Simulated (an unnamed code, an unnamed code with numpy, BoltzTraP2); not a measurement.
# Carriers in HfO2, part 3 of 3

How do electrons and holes move in HfO2? Find the band edges, their curvature and the transport coefficients against doping.

unnamed code; DFT PBEsol, scalar-relativistic, plane waves, PAW.

So far, gap on the ground-state mesh (eV): step 2 (a first look on a coarse mesh) 4.05; step 3 (relaxing the atoms, k-mesh 6×6×6, smearing width 0.02 eV) 3.98; step 5 (k-mesh 6×6×6, smearing width 0.01 eV, other band count) 3.98.

**6. Boltzmann transport at constant relaxation time**

The bands are interpolated by star functions and summed on a fine mesh. With rigid bands and one relaxation time τ, the Seebeck coefficient is free of τ and the conductivities scale with it.

This step: DFT PBEsol, scalar-relativistic, plane waves, PAW (unnamed code with numpy post-processing).

Numbers from this step:

* hole density-of-states mass at 300 K: 3.71 m_e, all valleys
* electron density-of-states mass at 300 K: 1.68 m_e, all valleys; rough where light
* gap used: 3.976 eV

Rigid bands, constant relaxation time; rows that the mesh does not resolve are left out. Transport, by row, the first 40 of 48 rows:

| T (K) | doping (cm^-3, + holes) | mu - E_VBM (eV) | S x (uV/K) | S y (uV/K) | S z (uV/K) | sigma/tau x (1/(Ω m s)) | sigma/tau y (1/(Ω m s)) | sigma/tau z (1/(Ω m s)) | kappa_e/tau x (W/(m K s)) | kappa_e/tau y (W/(m K s)) | kappa_e/tau z (W/(m K s)) | S² sigma/tau x (W/(m K² s)) | S² sigma/tau y (W/(m K² s)) | S² sigma/tau z (W/(m K² s)) | R_H, B along z (cm³/C) | Lorenz number (1e-8 V²/K²) | conductivity mass (m_e) | minority/majority carriers | mean S with tau ~ 1/DOS (uV/K) |
| --- | --- | --- | --- | --- | --- | --- | --- | --- | --- | --- | --- | --- | --- | --- | --- | --- | --- | --- | --- |
| 300 | -1.00e21 | 4.156 | -71.3 | -48.7 | -76.7 | 2.25e19 | 1.59e19 | 7.81e18 | 1.58e14 | 1.08e14 | 5.37e13 | 1.14e11 | 3.76e10 | 4.60e10 | -0.00596 | 2.31 | 1.83 | 2.70e-71 | -27.4 |
| 300 | -3.00e20 | 4.061 | -123.1 | -102.1 | -113.8 | 6.99e18 | 6.19e18 | 2.44e18 | 4.73e13 | 3.76e13 | 1.74e13 | 1.06e11 | 6.46e10 | 3.16e10 | -0.0202 | 2.18 | 1.62 | 3.60e-69 | -62 |
| 300 | -1.00e20 | 4.007 | -189.8 | -172.8 | -174.7 | 2.39e18 | 2.26e18 | 8.98e17 | 1.53e13 | 1.28e13 | 5.62e12 | 8.59e10 | 6.76e10 | 2.74e10 | -0.0613 | 2.03 | 1.52 | 8.80e-68 | -124.4 |
| 300 | -3.00e19 | 3.965 | -280.8 | -266.1 | -266.7 | 7.26e17 | 7.02e17 | 2.81e17 | 4.49e12 | 3.82e12 | 1.63e12 | 5.72e10 | 4.97e10 | 2.00e10 | -0.206 | 1.94 | 1.48 | 1.50e-66 | -214.4 |
| 300 | -1.00e19 | 3.933 | -371.5 | -357.5 | -358 | 2.43e17 | 2.36e17 | 9.48e16 | 1.48e12 | 1.27e12 | 5.37e11 | 3.36e10 | 3.02e10 | 1.22e10 | -0.618 | 1.91 | 1.47 | 1.50e-65 | -304.7 |
| 300 | -3.00e18 | 3.901 | -473.9 | -460.1 | -460.7 | 7.31e16 | 7.12e16 | 2.86e16 | 4.43e11 | 3.79e11 | 1.60e11 | 1.64e10 | 1.51e10 | 6.06e9 | -2.06 | 1.89 | 1.47 | 1.70e-64 | -406.9 |
| 300 | -1.00e18 | 3.873 | -568.1 | -554.5 | -555 | 2.44e16 | 2.38e16 | 9.53e15 | 1.48e11 | 1.26e11 | 5.33e10 | 7.87e9 | 7.30e9 | 2.94e9 | -6.18 | 1.89 | 1.47 | 1.60e-63 | -501.1 |
| 300 | -1.00e17 | 3.813 | -766.3 | -752.8 | -753.3 | 2.44e15 | 2.38e15 | 9.54e14 | 1.47e10 | 1.26e10 | 5.33e9 | 1.43e9 | 1.35e9 | 5.41e8 | -61.8 | 1.89 | 1.47 | 1.60e-61 | -699.3 |
| 300 | 1.00e17 | 0.1937 | 819.4 | 886.8 | 869.6 | 2.28e14 | 1.93e15 | 1.30e15 | 9.96e8 | 1.03e10 | 6.91e9 | 1.53e8 | 1.52e9 | 9.80e8 | 54.5 | 1.75 | 2.45 | 1.60e-61 | 819.9 |
| 300 | 1.00e18 | 0.1341 | 621 | 688.4 | 671.2 | 2.28e15 | 1.93e16 | 1.30e16 | 9.96e9 | 1.03e11 | 6.91e10 | 8.77e8 | 9.17e9 | 5.84e9 | 5.45 | 1.75 | 2.45 | 1.60e-63 | 621.6 |
| 300 | 3.00e18 | 0.1056 | 526.5 | 593.8 | 576.7 | 6.82e15 | 5.80e16 | 3.89e16 | 2.99e10 | 3.08e11 | 2.07e11 | 1.89e9 | 2.05e10 | 1.29e10 | 1.81 | 1.75 | 2.45 | 1.80e-64 | 527.2 |
| 300 | 1.00e19 | 0.0742 | 423.1 | 490.3 | 473.3 | 2.26e16 | 1.94e17 | 1.30e17 | 9.95e10 | 1.02e12 | 6.90e11 | 4.04e9 | 4.66e10 | 2.90e10 | 0.544 | 1.75 | 2.44 | 1.60e-65 | 424.3 |
| 300 | 3.00e19 | 0.0449 | 329.4 | 396.3 | 379.6 | 6.68e16 | 5.83e17 | 3.88e17 | 2.98e11 | 3.07e12 | 2.07e12 | 7.25e9 | 9.16e10 | 5.60e10 | 0.181 | 1.75 | 2.44 | 1.70e-66 | 332.3 |
| 300 | 1.00e20 | 0.0108 | 229.3 | 294.8 | 279.1 | 2.12e17 | 1.96e18 | 1.29e18 | 9.93e11 | 1.02e13 | 6.86e12 | 1.11e10 | 1.71e11 | 1.01e11 | 0.0537 | 1.74 | 2.44 | 1.30e-67 | 237.4 |
| 300 | 3.00e20 | -0.0254 | 145 | 204.5 | 191.9 | 5.58e17 | 6.01e18 | 3.84e18 | 2.98e12 | 3.05e13 | 2.04e13 | 1.17e10 | 2.52e11 | 1.42e11 | 0.0174 | 1.72 | 2.43 | 1.10e-68 | 165.5 |
| 300 | 1.00e21 | -0.0825 | 81.5 | 106.7 | 104.1 | 1.38e18 | 2.05e19 | 1.25e19 | 1.08e13 | 1.08e14 | 7.16e13 | 9.21e9 | 2.33e11 | 1.35e11 | 0.00458 | 1.84 | 2.46 | 3.60e-70 | 103.2 |
| 600 | -1.00e21 | 4.138 | -130 | -102.5 | -129.9 | 2.20e19 | 1.47e19 | 7.59e18 | 2.77e14 | 1.90e14 | 9.81e13 | 3.71e11 | 1.55e11 | 1.28e11 | -0.00597 | 2.13 | 1.91 | 9.40e-36 | -61 |
| 600 | -3.00e20 | 4.029 | -207.8 | -175.1 | -204.1 | 6.81e18 | 5.33e18 | 2.38e18 | 8.53e13 | 6.00e13 | 3.10e13 | 2.94e11 | 1.63e11 | 9.90e10 | -0.0202 | 2.02 | 1.75 | 2.60e-34 | -125.8 |
| 600 | -1.00e20 | 3.956 | -291.5 | -258.9 | -284.3 | 2.30e18 | 1.90e18 | 8.18e17 | 2.85e13 | 2.02e13 | 1.05e13 | 1.95e11 | 1.27e11 | 6.61e10 | -0.0609 | 1.97 | 1.69 | 3.20e-33 | -205.7 |
| 600 | -3.00e19 | 3.888 | -390.7 | -358.5 | -382.2 | 6.94e17 | 5.84e17 | 2.49e17 | 8.55e12 | 6.08e12 | 3.16e12 | 1.06e11 | 7.51e10 | 3.64e10 | -0.204 | 1.94 | 1.66 | 4.00e-32 | -303.8 |
| 600 | -1.00e19 | 3.829 | -484 | -452 | -475.2 | 2.32e17 | 1.96e17 | 8.35e16 | 2.85e12 | 2.03e12 | 1.05e12 | 5.43e10 | 4.01e10 | 1.89e10 | -0.612 | 1.93 | 1.65 | 3.70e-31 | -396.8 |
| 600 | -3.00e18 | 3.766 | -587.3 | -555.3 | -578.3 | 6.96e16 | 5.90e16 | 2.51e16 | 8.55e11 | 6.09e11 | 3.16e11 | 2.40e10 | 1.82e10 | 8.39e9 | -2.04 | 1.93 | 1.65 | 4.20e-30 | -499.9 |
| 600 | -1.00e18 | 3.709 | -681.8 | -649.8 | -672.8 | 2.32e16 | 1.97e16 | 8.37e15 | 2.85e11 | 2.03e11 | 1.05e11 | 1.08e10 | 8.31e9 | 3.79e9 | -6.12 | 1.93 | 1.65 | 3.80e-29 | -594.4 |
| 600 | -1.00e17 | 3.59 | -880.2 | -848.2 | -871.2 | 2.32e15 | 1.97e15 | 8.37e14 | 2.85e10 | 2.03e10 | 1.05e10 | 1.80e9 | 1.42e9 | 6.35e8 | -61.2 | 1.93 | 1.65 | 3.80e-27 | -792.8 |
| 600 | 1.00e17 | 0.4446 | 983.6 | 948.4 | 952.1 | 1.86e14 | 1.95e15 | 1.26e15 | 3.87e9 | 1.58e10 | 1.16e10 | 1.80e8 | 1.76e9 | 1.14e9 | 42.8 | 1.53 | 2.49 | 3.80e-27 | 922.9 |
| 600 | 1.00e18 | 0.3255 | 785.3 | 750 | 753.7 | 1.86e15 | 1.95e16 | 1.26e16 | 3.87e10 | 1.58e11 | 1.16e11 | 1.14e9 | 1.10e10 | 7.13e9 | 4.28 | 1.53 | 2.49 | 3.80e-29 | 724.6 |
| 600 | 3.00e18 | 0.2687 | 690.8 | 655.4 | 659 | 5.57e15 | 5.86e16 | 3.77e16 | 1.16e11 | 4.74e11 | 3.47e11 | 2.66e9 | 2.52e10 | 1.64e10 | 1.43 | 1.53 | 2.49 | 4.20e-30 | 629.9 |
| 600 | 1.00e19 | 0.2062 | 587.5 | 551.6 | 555.4 | 1.85e16 | 1.95e17 | 1.26e17 | 3.87e11 | 1.58e12 | 1.16e12 | 6.40e9 | 5.94e10 | 3.87e10 | 0.428 | 1.54 | 2.49 | 3.80e-31 | 526.4 |
| 600 | 3.00e19 | 0.1488 | 494.2 | 456.9 | 460.9 | 5.55e16 | 5.86e17 | 3.76e17 | 1.16e12 | 4.75e12 | 3.48e12 | 1.36e10 | 1.22e11 | 8.00e10 | 0.142 | 1.54 | 2.49 | 4.20e-32 | 432.3 |
| 600 | 1.00e20 | 0.0843 | 395.5 | 353.1 | 358.1 | 1.83e17 | 1.95e18 | 1.25e18 | 3.88e12 | 1.59e13 | 1.16e13 | 2.87e10 | 2.44e11 | 1.61e11 | 0.042 | 1.55 | 2.49 | 3.60e-33 | 330.4 |
| 600 | 3.00e20 | 0.0212 | 314.8 | 258.4 | 265.8 | 5.41e17 | 5.86e18 | 3.74e18 | 1.17e13 | 4.86e13 | 3.53e13 | 5.36e10 | 3.91e11 | 2.64e11 | 0.0134 | 1.57 | 2.5 | 3.50e-34 | 240.1 |
| 600 | 1.00e21 | -0.0638 | 254.5 | 154.2 | 168.8 | 1.82e18 | 1.92e19 | 1.23e19 | 3.87e13 | 1.72e14 | 1.22e14 | 1.18e11 | 4.57e11 | 3.52e11 | 0.00345 | 1.66 | 2.53 | 2.00e-35 | 144.2 |
| 900 | -1.00e21 | 4.108 | -170.3 | -147.5 | -176.8 | 2.08e19 | 1.35e19 | 7.30e18 | 3.39e14 | 2.37e14 | 1.36e14 | 6.05e11 | 2.94e11 | 2.28e11 | -0.00606 | 1.9 | 2.03 | 9.80e-24 | -94.8 |
| 900 | -3.00e20 | 3.979 | -261 | -230.6 | -263.6 | 6.49e18 | 4.61e18 | 2.27e18 | 1.07e14 | 7.57e13 | 4.20e13 | 4.42e11 | 2.45e11 | 1.58e11 | -0.0204 | 1.86 | 1.9 | 1.70e-22 | -174.7 |
| 900 | -1.00e20 | 3.882 | -350.7 | -318.4 | -351.6 | 2.19e18 | 1.61e18 | 7.71e17 | 3.60e13 | 2.56e13 | 1.42e13 | 2.69e11 | 1.63e11 | 9.53e10 | -0.0613 | 1.84 | 1.85 | 1.80e-21 | -261.1 |
| 900 | -3.00e19 | 3.784 | -452.5 | -419.7 | -452.6 | 6.59e17 | 4.91e17 | 2.33e17 | 1.09e13 | 7.72e12 | 4.28e12 | 1.35e11 | 8.65e10 | 4.77e10 | -0.204 | 1.84 | 1.83 | 2.10e-20 | -361.7 |
| 900 | -1.00e19 | 3.698 | -546.6 | -513.6 | -546.5 | 2.20e17 | 1.65e17 | 7.78e16 | 3.63e12 | 2.58e12 | 1.43e12 | 6.57e10 | 4.34e10 | 2.32e10 | -0.614 | 1.83 | 1.83 | 1.90e-19 | -455.5 |
| 900 | -3.00e18 | 3.604 | -650.1 | -617.1 | -650 | 6.60e16 | 4.95e16 | 2.34e16 | 1.09e12 | 7.73e11 | 4.29e11 | 2.79e10 | 1.88e10 | 9.86e9 | -2.05 | 1.83 | 1.83 | 2.20e-18 | -558.9 |
| 900 | -1.00e18 | 3.519 | -744.8 | -711.7 | -744.6 | 2.20e16 | 1.65e16 | 7.78e15 | 3.63e11 | 2.58e11 | 1.43e11 | 1.22e10 | 8.36e9 | 4.32e9 | -6.14 | 1.83 | 1.83 | 2.00e-17 | -653.5 |
| 900 | -1.00e17 | 3.34 | -943.2 | -910.1 | -943 | 2.20e15 | 1.65e15 | 7.78e14 | 3.63e10 | 2.58e10 | 1.43e10 | 1.96e9 | 1.37e9 | 6.92e8 | -61.4 | 1.83 | 1.83 | 2.00e-15 | -851.9 |

Mean of the diagonal. The Seebeck coefficient by p-type doping:

| p-type doping (cm^-3) | 300 K (μV/K) | 600 K (μV/K) | 900 K (μV/K) |
| --- | --- | --- | --- |
| 1.0e17 | 859 | 961 | 1022 |
| 1.0e18 | 660 | 763 | 824 |
| 3.0e18 | 566 | 668 | 730 |
| 1.0e19 | 462 | 565 | 626 |
| 3.0e19 | 368 | 471 | 531 |
| 1.0e20 | 268 | 369 | 428 |
| 3.0e20 | 180 | 280 | 335 |
| 1.0e21 | 97.4 | 192 | 234 |

The density of states has structure finer than the step of the table below, so its rows give means over 0.2 eV, whole bins alone (the curve runs from -1.5 to 5.46 eV). Peaks (eV: height): -1.22: 12.6, -1.06: 15.4, -0.86: 14.4, -0.62: 12.8, 4.70: 6.85, 5.10: 9.62.

Table of density of states by energy, zero at the valence-band maximum; means over each step:

energy (eV), density of states (states/eV/cell) and a bar:
```
     -1.4       11.4 #########################
     -1.2       11.8 ##########################
     -1.0       13.5 ##############################
     -0.8       12.7 ############################
     -0.6       10.9 ########################
     -0.4        5.4 ############
     -0.2        2.6 ######
      0.0        0.9 ##
      0.2        0.0 
      0.4        0.0 
      0.6        0.0 
      0.8        0.0 
      1.0        0.0 
      1.2        0.0 
      1.4        0.0 
      1.6        0.0 
      1.8        0.0 
      2.0        0.0 
      2.2        0.0 
      2.4        0.0 
      2.6        0.0 
      2.8        0.0 
      3.0        0.0 
      3.2        0.0 
      3.4        0.0 
      3.6        0.0 
      3.8        0.0 
      4.0        0.3 #
      4.2        1.7 ####
      4.4        3.2 #######
      4.6        5.9 #############
      4.8        6.3 ##############
      5.0        5.9 #############
      5.2        8.4 ###################
```

Settings: bands on 10×8×8 points, 1204 star functions (5 a point), sums on 48×48×48; no shift of the gap.

The thermal density-of-states mass of electrons, 1.7 mₑ, agrees with 1.6 mₑ from the curvature and the valley count.

**7. BoltzTraP2**

A public code on the same bands checks the own sums.

This step: DFT PBEsol, scalar-relativistic, plane waves, PAW; rigid bands, constant relaxation time (BoltzTraP2 26.3.1).

On the command line:

```sh
btp2 -vv -n 4 interpolate -m 10 -e -0.14 -E 0.14 boltztrap.boltztrap
btp2 -vv -n 4 integrate interpolation.bt2 300:801:250
```

Numbers of over 12 decimals in the logs are rounded to 6 here.

Output:

```text
[... loader messages cut ...]
INFO    │ successfully loaded a VASP calculation
INFO    │ Fermi energy: 0.587678
INFO    │ Number of independent second-order linear response tensors: 4
INFO    │ Nvalence (before BANDANA) = 152.0
INFO    │ BANDANA output
INFO    │ 66 0.429517 0.454416 True
INFO    │ 67 0.429517 0.460481 True
INFO    │ 68 0.446466 0.467397 True
INFO    │ 69 0.447146 0.474458 True
INFO    │ 70 0.46057
```

It took 4.1 s on 4 threads of Arm Neoverse V2, shared host; peak memory 1.4 GiB; 4.6 s of CPU time.

Resolved: 1.6 or more steps of the interpolation mesh to the thermal or Fermi wavevector, and some 400 points in the thermal shell; interpolated between the rows of .condtens and .halltens to the stated doping. Transport, by row:

| T (K) | doping (cm^-3, + holes) | mu - E_VBM (eV) | S x (uV/K) | S y (uV/K) | S z (uV/K) | sigma/tau x (1/(Ω m s)) | sigma/tau y (1/(Ω m s)) | sigma/tau z (1/(Ω m s)) | kappa_e/tau x (W/(m K s)) | kappa_e/tau y (W/(m K s)) | kappa_e/tau z (W/(m K s)) | R_H xyz, B along z (cm³/C) | resolved by the mesh |
| --- | --- | --- | --- | --- | --- | --- | --- | --- | --- | --- | --- | --- | --- |
| 300 | -1.00e21 | 4.157 | -72.8 | -50.7 | -79.3 | 2.26e19 | 1.58e19 | 7.77e18 | 1.58e14 | 1.08e14 | 5.37e13 | -0.00545 | yes |
| 300 | -3.00e20 | 4.06 | -122 | -99.8 | -111.6 | 6.89e18 | 6.20e18 | 2.41e18 | 4.75e13 | 3.76e13 | 1.73e13 | -0.0189 | yes |
| 300 | -1.00e20 | 4.006 | -189.7 | -172.5 | -173.6 | 2.36e18 | 2.27e18 | 8.95e17 | 1.51e13 | 1.28e13 | 5.54e12 | -0.0588 | no |
| 300 | -3.00e19 | 3.965 | -281.5 | -264.1 | -266.3 | 7.16e17 | 7.06e17 | 2.80e17 | 4.40e12 | 3.90e12 | 1.60e12 | -0.198 | yes |
| 300 | -1.00e19 | 3.933 | -372.4 | -354.1 | -357.7 | 2.39e17 | 2.39e17 | 9.42e16 | 1.45e12 | 1.31e12 | 5.27e11 | -0.595 | yes |
| 300 | -1.00e18 | 3.872 | -569.1 | -550.2 | -554.7 | 2.40e16 | 2.42e16 | 9.47e15 | 1.44e11 | 1.32e11 | 5.23e10 | -5.93 | yes |
| 300 | 1.00e18 | 0.134 | 618.7 | 688.1 | 670.5 | 2.30e15 | 1.94e16 | 1.31e16 | 1.00e10 | 1.02e11 | 6.86e10 | 5.45 | yes |
| 300 | 1.00e19 | 0.074 | 421 | 490 | 472.6 | 2.28e16 | 1.94e17 | 1.31e17 | 1.02e11 | 1.03e12 | 6.88e11 | 0.544 | yes |
| 300 | 3.00e19 | 0.0448 | 327.6 | 396 | 378.8 | 6.73e16 | 5.85e17 | 3.91e17 | 3.05e11 | 3.08e12 | 2.06e12 | 0.181 | yes |
| 300 | 1.00e20 | 0.0106 | 228.3 | 294.5 | 278.2 | 2.12e17 | 1.97e18 | 1.30e18 | 1.01e12 | 1.02e13 | 6.86e12 | 0.0537 | yes |
| 300 | 3.00e20 | -0.0256 | 145.2 | 204.4 | 190.7 | 5.54e17 | 6.00e18 | 3.85e18 | 3.00e12 | 3.07e13 | 2.05e13 | 0.0174 | yes |
| 300 | 1.00e21 | -0.0829 | 82.8 | 107.7 | 103.9 | 1.38e18 | 2.04e19 | 1.24e19 | 1.09e13 | 1.08e14 | 7.27e13 | 0.00443 | yes |
| 550 | -1.00e21 | 4.143 | -122.2 | -94.4 | -122.6 | 2.22e19 | 1.49e19 | 7.63e18 | 2.60e14 | 1.79e14 | 9.02e13 | -0.00549 | yes |
| 550 | -3.00e20 | 4.036 | -196.7 | -163.5 | -191.7 | 6.80e18 | 5.46e18 | 2.37e18 | 8.00e13 | 5.69e13 | 2.91e13 | -0.0187 | yes |
| 550 | -1.00e20 | 3.966 | -278.5 | -246 | -269.2 | 2.30e18 | 1.96e18 | 8.22e17 | 2.66e13 | 1.92e13 | 9.82e12 | -0.0569 | yes |
| 550 | -3.00e19 | 3.902 | -377 | -344.8 | -366.1 | 6.93e17 | 6.04e17 | 2.51e17 | 7.96e12 | 5.79e12 | 2.94e12 | -0.191 | yes |
| 550 | -1.00e19 | 3.848 | -470.1 | -438 | -458.8 | 2.31e17 | 2.03e17 | 8.42e16 | 2.65e12 | 1.93e12 | 9.80e11 | -0.574 | yes |
| 550 | -1.00e18 | 3.738 | -667.8 | -635.7 | -656.2 | 2.32e16 | 2.04e16 | 8.44e15 | 2.64e11 | 1.93e11 | 9.75e10 | -5.74 | yes |
| 550 | 1.00e18 | 0.2921 | 755.2 | 743.3 | 743.3 | 1.83e15 | 1.97e16 | 1.26e16 | 3.26e10 | 1.49e11 | 1.09e11 | 4.39 | yes |
| 550 | 1.00e19 | 0.1826 | 558 | 545 | 545.1 | 1.83e16 | 1.97e17 | 1.26e17 | 3.30e11 | 1.49e12 | 1.10e12 | 0.438 | yes |
| 550 | 3.00e19 | 0.13 | 464.8 | 450.3 | 450.8 | 5.46e16 | 5.91e17 | 3.78e17 | 9.93e11 | 4.48e12 | 3.29e12 | 0.145 | yes |
| 550 | 1.00e20 | 0.0707 | 366.4 | 346.6 | 348.1 | 1.80e17 | 1.97e18 | 1.26e18 | 3.33e12 | 1.50e13 | 1.10e13 | 0.0428 | yes |
| 550 | 3.00e20 | 0.0121 | 286.9 | 252 | 256.3 | 5.22e17 | 5.92e18 | 3.76e18 | 1.01e13 | 4.58e13 | 3.34e13 | 0.0135 | yes |
| 550 | 1.00e21 | -0.0683 | 233.2 | 148 | 161.3 | 1.70e18 | 1.95e19 | 1.24e19 | 3.44e13 | 1.62e14 | 1.16e14 | 0.0033 | yes |
| 800 | -1.00e21 | 4.119 | -158.8 | -134 | -163.1 | 2.13e19 | 1.39e19 | 7.39e18 | 3.23e14 | 2.26e14 | 1.25e14 | -0.0056 | yes |
| 800 | -3.00e20 | 3.997 | -246.4 | -213.4 | -246.5 | 6.60e18 | 4.83e18 | 2.30e18 | 1.01e14 | 7.20e13 | 3.88e13 | -0.0187 | yes |
| 800 | -1.00e20 | 3.909 | -334.6 | -299.9 | -332.3 | 2.22e18 | 1.70e18 | 7.82e17 | 3.42e13 | 2.44e13 | 1.32e13 | -0.0565 | yes |
| 800 | -3.00e19 | 3.821 | -435.8 | -400.6 | -432.6 | 6.69e17 | 5.20e17 | 2.37e17 | 1.03e13 | 7.34e12 | 3.97e12 | -0.189 | yes |
| 800 | -1.00e19 | 3.744 | -529.7 | -494.4 | -526.2 | 2.23e17 | 1.74e17 | 7.91e16 | 3.43e12 | 2.45e12 | 1.32e12 | -0.567 | yes |
| 800 | -1.00e18 | 3.584 | -727.8 | -692.4 | -724.1 | 2.23e16 | 1.75e16 | 7.92e15 | 3.43e11 | 2.45e11 | 1.32e11 | -5.67 | yes |
| 800 | 1.00e18 | 0.4632 | 871.1 | 772.9 | 784.4 | 2.17e15 | 1.87e16 | 1.22e16 | 5.39e10 | 1.92e11 | 1.36e11 | 3.3 | yes |
| 800 | 1.00e19 | 0.3042 | 673.3 | 574.5 | 586.1 | 2.17e16 | 1.87e17 | 1.22e17 | 5.42e11 | 1.93e12 | 1.36e12 | 0.329 | yes |
| 800 | 3.00e19 | 0.2279 | 579.4 | 479.8 | 491.6 | 6.53e16 | 5.62e17 | 3.66e17 | 1.63e12 | 5.79e12 | 4.09e12 | 0.109 | yes |
| 800 | 1.00e20 | 0.1429 | 478.3 | 376 | 388.2 | 2.18e17 | 1.87e18 | 1.22e18 | 5.39e12 | 1.94e13 | 1.36e13 | 0.0323 | yes |
| 800 | 3.00e20 | 0.0613 | 390.5 | 281.1 | 294.6 | 6.64e17 | 5.58e18 | 3.64e18 | 1.59e13 | 5.91e13 | 4.11e13 | 0.0103 | yes |
| 800 | 1.00e21 | -0.0427 | 302.9 | 177.2 | 193.4 | 2.40e18 | 1.81e19 | 1.20e19 | 5.03e13 | 2.06e14 | 1.39e14 | 0.00276 | yes |

Where its mesh resolves the carriers it lies within 3 µV/K of the own sums, in the mean over directions.

**8. Transport again, with the gap or the interpolation changed**

A gap that is too small overstates the minority carriers when hot, so the conduction bands are shifted up rigidly.

This step: DFT PBEsol, scalar-relativistic, plane waves, PAW (unnamed code with numpy post-processing).

This step gave:

```
gap used : 5.89 eV
```

Mean of the diagonal. Table of Seebeck coefficient by n-type doping:

| n-type doping (cm^-3) | 300 K (μV/K) | 600 K (μV/K) | 900 K (μV/K) |
| --- | --- | --- | --- |
| 1.0e17 | -758 | -866 | -932 |
| 1.0e18 | -559 | -668 | -734 |
| 3.0e18 | -465 | -574 | -639 |
| 1.0e19 | -362 | -470 | -536 |
| 3.0e19 | -271 | -377 | -442 |
| 1.0e20 | -179 | -278 | -340 |
| 3.0e20 | -113 | -196 | -252 |
| 1.0e21 | -65.6 | -121 | -165 |

Mean of the diagonal. Table of Seebeck coefficient by p-type doping:

(Unchanged from step 6.)

Settings: bands on 10×8×8 points, 1204 star functions (5 a point), sums on 48×48×48; conduction bands shifted by 1.91 eV, to a gap of 5.89 eV (a typed value near the measured gaps).

For p-type 1e18 cm⁻³ at 900 K the Seebeck coefficient goes from 824 to 824 µV/K.

**9. What came out**

```json
{
  "gap": "3.976 eV, indirect",
  "valence-band maximum": "Γ",
  "conduction-band minimum": "Y",
  "electron masses (mₑ)": "0.974, 1.02, 3.75",
  "hole masses (mₑ)": "1.87, 2.07, 6.93",
  "Seebeck coefficient at 300 K, n-type 1e19 cm⁻³ (x, y, z)": "-372, -358, -358 µV/K",
  "Seebeck coefficient at 300 K, p-type 1e19 cm⁻³ (x, y, z)": "423, 490, 473 µV/K"
}
```

**Reading.** HfO2 has an indirect gap of 3.98 eV at this level, from Γ to Y, with conductivity masses of 1.3 mₑ (from the curvature) for electrons and 2.6 mₑ for holes. The conduction valley is strongly anisotropic: its heaviest mass is 3.9 times its lightest. At 1e20 cm⁻³ and 300 K the power factor over τ is larger for holes, by a factor of 1.6; equal relaxation times are assumed, which favours heavy bands. BoltzTraP2 and the finer own interpolation differ by 1 µV/K in the median over 11 shared points, 2 at most. Between 1e17 and 1e18 cm⁻³ the Seebeck coefficient of holes falls by 198 µV/K, the (k/e) ln 10 = 198 µV/K a decade of a non-degenerate gas. Semilocal functionals usually give gaps that are too small, and light masses that are too light along with them. Spin–orbit coupling is left out, which can shift and split bands of the heavier elements. The cell is held at the given size, where this functional leaves a pressure of -1.9 GPa; gaps, masses and elastic constants belong to that cell. Heavy hole masses rest on level differences of a few meV, which the changing plane-wave count disturbs at this cutoff; they can be off by a quarter.

[Launcher and loader lines and one remark on files are left out of these logs.]

[Logs are printed without paths, hosts, clocks, repeated set-up lines and the standing remarks that a program may print on its own settings, such as how far it seeks lower states.]

[Hosts, paths, dates, database ids (printed as entryN), source tags and the programs' standing remarks are cut or masked in the printed files.]
